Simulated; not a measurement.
# C (R-3m, 2 atoms in the cell): from the cell to its phonons

Wanted: vibrations and spectra of C (R-3m, 2 atoms in the cell); the cell is already relaxed. After the zone centre comes a 4×4×4 q mesh on a 20×20×20 k mesh.

Method: DFT PBEsol, scalar-relativistic, plane waves, PAW.

The database entry behind the starting cell is an old determination (1942), so it need not match the best structure at ambient conditions.

### Step 1. The starting structure

Symmetry: R-3m, No. 166, trigonal system. Conventional cell: a = 2.459 Å, b = 2.459 Å, c = 10.842 Å, α = 90.00°, β = 90.00°, γ = 120.00°. Nearest to C lie 3 C at 1.42 Å.

### Step 2. Modes at Γ

The cell comes from relaxations at this level that are not shown. The zone centre comes first: it holds the modes that light can see, as far as symmetry allows. The response to a homogeneous field gives the Born charges and the dielectric tensor.

input.yaml reads:

```yaml
crystal:
  lattice:
    - [1.2294456117, 0.7098207549, 3.6140264073]
    - [-1.2294456117, 0.7098207549, 3.6140264073]
    - [0.0, -1.4196415098, 3.6140264073]
  atoms:
    - { symbol: C, position: [0.8333592495, 0.8333592495, 0.8333592495] }
    - { symbol: C, position: [0.1666407505, 0.1666407505, 0.1666407505] }
kpoints:
  mp_grid: { grid: [18, 18, 18] }
hamiltonian:
  xc: pbesol
scf:
  occupations: { method: fixed }
output:
  eigenvalues: true
phonons:
  method: dfpt
  dielectric: true
  rigid_motions: translations
```

Run with:

```
dft run input.yaml --threads 4 --pin off --max-ram 7168MiB --backend cpu --events-out ev --progress --plain --runs-dir out
```

Numbers of over 12 decimals in the logs are rounded to 6 here.

The program printed:

```text
Engine: dft, aarch64-unknown-linux-gnu
Pseudopotentials: kind: paw
Pseudopotential: C, paw, valence charge 4, recommended cutoff 420 eV (normal), C.paw
Functional definition: PBEsol
  exchange = pbesol_x
  correlation = pbesol_c
Crystal: 2 atoms, lattice volume = 18.923 Å³
Basis set: ecut = 420 eV, 367 PW (Γ), exchange–correlation on 54×54×54 points (8 copies of the dense FFT grid, shifted against one another)
Bands: 8, of which v1, the nominal top of the filled ones, is band 4 counted from 1 (3 counted from 0)
Symmetry: 12 space group operations
k-points: 1550 of 5832 (irreducible under 2 space group operations, time reversal used)
Non-local potential: C, projectors of the file, l = 0: 2, l = 1: 2, l = 2: 1
PAW form: soft (Blöchl's): semilocal exchange-correlation on the pseudo side does not see the compensation charge
PAW frozen core: C, regenerated for the run's functional, and the local potential with it (the file was generated under x = pbe(κ = 0.804, μ = 0.219515), c = pbe(β = 0.066725))
PAW one-centre angular grid: C, 110 points (default); XC on 64 Gauss nodes
Initial density: superposition of atomic densities (neutral atoms: chi_scale 0, normalization atom), corrected by the library's trained network
Initial wavefunctions: pseudopotential atomic-orbital guess
Functional: x = pbesol(κ = 0.804, μ = 0.123457), c = pbesol(β = 0.046)
SCF iter   1: F=—  HF=-493.381489 eV  |F-HF|=—  |Δ(HF+E_count)|=         —  Δρ=3.48e-3  dr2=1.15e-3  ethr=1.77e-3  ⟨swp⟩=3.8  Hψ=69548  notcnv=0  defer=2384
preconditioner: auto → none  [insulator: Δε(μ)=0.427 eV  Ē_g=18.178 eV  n_scr=2 (ndim 8)  ℏωp=24.1 eV  f_vac=0.065  ε∞_Penn≈2.8]
SCF iter   2: F=—  HF=-493.381816 eV  |F-HF|=—  |Δ(HF+E_count)|=   3.27e-4  Δρ=1.58e-3  dr2=2.16e-4  ethr=1.44e-5  ⟨swp⟩=2.9  Hψ=33414  notcnv=0  defer=3092
SCF iter   3: F=—  HF=-493.381873 eV  |F-HF|=—  |Δ(HF+E_count)|=   5.76e-5  Δρ=1.85e-4  dr2=4.47e-6  ethr=2.70e-6  ⟨swp⟩=2.8  Hψ=21411  notcnv=0  defer=3045
SCF iter   4: F=—  HF=-493.381873 eV  |F-HF|=—  |Δ(HF+E_count)|=   3.32e-7  Δρ=5.95e-5  dr2=3.10e-7  ethr=5.58e-8  ⟨swp⟩=2.9  Hψ=18668  notcnv=0  defer=21
SCF iter   5: F=—  HF=-493.381874 eV  |F-HF|=—  |Δ(HF+E_count)|=   9.12e-7  Δρ=9.54e-6  dr2=1.20e-8  ethr=3.88e-9  ⟨swp⟩=2.1  Hψ=18106  notcnv=0
SCF iter   6: F=—  HF=-493.381874 eV  |F-HF|=—  |Δ(HF+E_count)|=  7.38e-10  Δρ=3.07e-6  dr2=1.04e-9  ethr=1.50e-10  ⟨swp⟩=2.7  Hψ=18586  notcnv=0
SCF iter   7: F=-493.381874 eV  HF=-493.381874 eV  |F-HF|=1.23e-11  |Δ(HF+E_count)|=  3.87e-10  Δρ=4.09e-7  dr2=1.95e-11  ethr=1.25e-12  ⟨swp⟩=7.7  Hψ=69011  notcnv=0
SCF 1 converged in 7 iterations: F = -493.381874 eV  dr2 = 1.95e-11
  greatest PAW one-centre occupation: 0.672 electrons in one spin orbital (limit 2), on the C atom at site 1 (counted from 0), in its partial waves of l = 0
NSCF: frozen V_eff on 103 k-points
DFPT response loops at Γ: preconditioner auto → none (the input reference at scf.mixing.eps_inf says where Resta's filter doesn't serve); β = 0.50; Broyden in place of MSR1
── the response to a field inside a basis, on 28×28×28 k-points: an SCF that follows is theirs, and a resumed run solves both again ──
Bands: 5, of which v1, the nominal top of the filled ones, is band 4 counted from 1 (3 counted from 0)
k-points: 2030 of 21952
Initial density: handed on by an earlier stage of this run
Initial wavefunctions: pseudopotential atomic-orbital guess (no wavefunctions were taken with the density)
Eigensolver: Dense (2030 Hₖ)
SCF iter   1: F=—  HF=-493.384789 eV  |F-HF|=—  |Δ(HF+E_count)|=         —  Δρ=3.68e-4  dr2=4.48e-6  ethr=1.00e-1
preconditioner: auto → none  [insulator: Δε(μ)=0.223 eV  Ē_g=13.293 eV  n_scr=2 (ndim 8)  ℏωp=24.1 eV  f_vac=0.063  ε∞_Penn≈4.3]
SCF iter   2: F=—  HF=-493.384792 eV  |F-HF|=—  |Δ(HF+E_count)|=   2.93e-6  Δρ=1.79e-4  dr2=8.45e-7  ethr=5.60e-8
SCF iter   3: F=-493.384793 eV  HF=-493.384793 eV  |F-HF|=2.12e-8  |Δ(HF+E_count)|=   1.26e-6  Δρ=2.03e-5  dr2=1.10e-8  ethr=1.06e-8
SCF 1 converged in 3 iterations: F = -493.384793 eV  dr2 = 1.10e-8
  greatest PAW one-centre occupation: 0.673 electrons in one spin orbital (limit 2), on the C atom at site 1 (counted from 0), in its partial waves of l = 0
DFPT response loops at Γ: mixed as the last ones told, above
WARN: field response: inside a basis, on 28×28×28 points, no mesh in reach settles it: take ε∞, Z* and everything formed from them with what they may err, as stated (eps_inf_uncertainty, zstar_uncertainty_e), and compare with field_mesh: kpoints on a denser kpoints.mp_grid
WARN: field response: ε∞ stands inside a basis, on 28×28×28 points; the force constants stand on the 18×18×18 k-mesh, whose period is 1.59 times the interband length at k = (0.0556, 0.3889, -0.2778), direct gap 0.430 eV, under 14: take them and everything formed from them as unconverged, and compare with a denser kpoints.mp_grid
SCF converged after 7 iterations
Free energy (F): -493.381874 eV
Harris-Foulkes:  -493.381874 eV  (|F-HF|=1.23e-11)
Internal energy: -493.381874 eV  (E = F + TS)
E sigma→0 (E₀):  -493.381874 eV
Fermi energy:    5.951200 eV
--- Per-component energies (eV) ---
  E_band       = -23.875825
  E_kinetic    = 181.616419
  E_local      = -346.845651  (includes V_loc(G=0)·N_el)
  E_nonlocal   = 54.836312
  E_hartree    = 109.348385
  E_xc         = -95.169182
  E_vxc        = -118.277008  (∫ρ·V_xc dr)
  E_paw        = -190.961285  (= ΣΔE_a)
  E_vpaw       = -13.902614  (= ΣTr[D̂ρ^β])
  E_aug_tail   = 0.000017  (compensation charges beyond the density's cutoff)
  E_ewald      = -206.249090
  E_core_change = 0.042201  (= ΣΔE_core)
  E_smearing   = -0.000000  (= −TS)
  E_closure    = -0.000000  (closes the sum)
  Σ components = -493.381874   (vs F -493.381874, Δ=0.00e0)
--- Band table (eV; the first three rows and the last of 1550) ---
  k-point 0: bands = ["-13.4571", "-0.8279", "3.1788", "3.1788", "9.6969", "14.5446", "14.5446", "17.6526"]
  k-point 1: bands = ["-13.3829", "-0.7477", "2.8805", "3.0202", "9.8021", "14.5867", "14.8630", "17.3907"]
  k-point 2: bands = ["-13.1605", "-0.5074", "2.0601", "2.5987", "10.1176", "14.6374", "15.7586", "16.6509"]
  k-point 1549: bands = ["-13.2880", "-2.1812", "3.1712", "3.1712", "14.5203", "14.5203", "14.8839", "17.7710"]
--- Phonons (Γ-DFPT): 2 representative perturbations + reference, on 1550 of 5832 k-points (Σ response iterations 6) ---
  k mesh reduced under 2 symmetry operations, with k and −k counted as one. Each operation leaves every solved perturbation unchanged. A smaller set is not considered because the run solves the response to a homogeneous field
  ASR residual: 2.917e-4 → 0.000e0 eV/Å²; symmetrization residual: 5.405e-7 eV/Å²
  ASR residual per site (eV/Å²): 2.92e-4 2.92e-4
  Γ frequencies (cm⁻¹): 0.00 0.00 0.00 872.07 1577.55 1577.55
  ε∞ (high-frequency dielectric tensor):
       74.451271     0.000000    -0.000000
        0.000000    74.451271     0.000000
       -0.000000     0.000000     3.764390
  ε⁰ (static dielectric tensor: ions relaxed, cell fixed):
       74.451271     0.000000    -0.000000
        0.000000    74.451271     0.000000
       -0.000000     0.000000     3.764390
  ε⁰ − ε∞ (ionic part):
        0.000000     0.000000     0.000000
        0.000000     0.000000     0.000000
        0.000000     0.000000     0.000000
  softest optical mode at Γ: 872.07 cm⁻¹; the repairs (sum rule, projections) moved no ω² at Γ by more than (2.58 cm⁻¹)²
  Born effective charges Z* (e; rows j = field, columns β = displacement):
    site 0:
         0.00000    0.00000   -0.00000
         0.00000    0.00000    0.00000
         0.00000    0.00000    0.00000
    site 1:
         0.00000    0.00000    0.00000
         0.00000    0.00000    0.00000
        -0.00000    0.00000    0.00000
  Z* charge neutrality: 3.778e-3 e pre-enforcement
  solved inside a basis spanned on kpoints, on 28×28×28 k-points, which do not settle them: ε∞ is read to err by 6.1e3, Z* by 6.8e-3 e (field_mesh: kpoints solves on kpoints)
  optical modes at Γ without the LO–TO term, one row a degenerate level:
      ω (cm⁻¹)  modes    IR ((D/Å)²/amu)
        872.07      1             0.0000
       1577.55      2             0.0000
  optical modes at Γ + LO–TO along q̂ = [1.0000, 0.0000, 0.0000]:
      ω (cm⁻¹)  modes    IR ((D/Å)²/amu)
        872.07      1             0.0000
       1577.55      2             0.0000
  optical modes at Γ + LO–TO along q̂ = [0.0000, 1.0000, 0.0000]:
      ω (cm⁻¹)  modes    IR ((D/Å)²/amu)
        872.07      1             0.0000
       1577.55      2             0.0000
  optical modes at Γ + LO–TO along q̂ = [0.0000, 0.0000, 1.0000]:
      ω (cm⁻¹)  modes    IR ((D/Å)²/amu)
        872.07      1             0.0000
       1577.55      2             0.0000
```

It took 47 s on 4 threads of Arm Neoverse V2, shared host; peak memory 1.6 GiB.

Numbers from this step:

```
gap on the k-mesh                                       : 0.4267 eV
volume per atom                                         : 9.462 Å³
sum-rule residual before enforcement                    : 2.92e-4 eV/Å²
miss of the charge sum rule                             : 0.003778 e
estimated error of the dielectric tensor                : 6061
estimated error of the Born charges                     : 0.006833 e
point group                                             : -3m
highest optical mode at the zone centre (no LO-TO term) : 1578 cm⁻¹
lowest optical zone-centre mode                         : 872.1 cm⁻¹
mean high-frequency dielectric constant                 : 50.89
largest Born charge (third of the trace)                : 0 e
mean static dielectric constant                         : 50.89
top of the zone-centre spectrum with the field          : 1578 cm⁻¹
```

Patterns of degenerate modes are one choice out of their space. Modes at Γ:

```tsv
mode	frequency (cm⁻¹)	symmetry
1	0.0	acoustic
2	0.0	acoustic
3	0.0	acoustic
4	872.1	A1g
5	1577.5	Eg
6	1577.5	Eg
```

Displacements in mode 4 (872.1 cm⁻¹), the largest set to 1:
```
C1   0.00  0.00  1.00
C2   0.00  0.00 -1.00
```

Displacements in mode 5 (1577.5 cm⁻¹), the largest set to 1:
```
C1   0.00  1.00  0.00
C2   0.00 -1.00  0.00
```

High-frequency dielectric tensor, which the program warns is not settled by the k meshes in reach. Tensor:

```tsv
	x	y	z
x	74.45	0	0
y	0	74.45	0
z	0	0	3.764
```

Static dielectric tensor, which the program warns is not settled by the k meshes in reach. Tensor:

```tsv
	x	y	z
x	74.45	0	0
y	0	74.45	0
z	0	0	3.764
```

Optical modes at the zone centre, without and with the macroscopic field of the longitudinal modes; each column is sorted by frequency, so a row need not hold one and the same mode. Modes with and without the field, by row:

```tsv
rank among optical modes	no field (cm⁻¹)	q along (1, 0, 0) (cm⁻¹)
1	872.1	872.1
2	1578	1578
3	1578	1578
```

The Born charge (rows field, columns displacement) vanishes on all sites.

Before it was imposed, the acoustic sum rule was missed by 2.9e-4 eV/Å² and the charge sum rule by 0.0038 e. Small misses are needed for a sound result but don't prove that mesh and cutoff are converged. The lowest optical mode is real, 872 cm⁻¹.

The log warns of the k mesh: “the force constants stand on the 18×18×18 k-mesh, whose period is 1.59 times the interband length at k = (0.0556, 0.3889, -0.2778), direct gap 0.430 eV, under 14: take them and everything formed from them as unconverged”.

[end of part 1 of 2]

[Logs are printed without paths, hosts, clocks, repeated set-up lines and the standing remarks that a program may print on its own settings, such as how far it seeks lower states.]

[Hosts, paths, dates, database ids (printed as entryN), source tags and the programs' standing remarks are cut or masked in the printed files.]
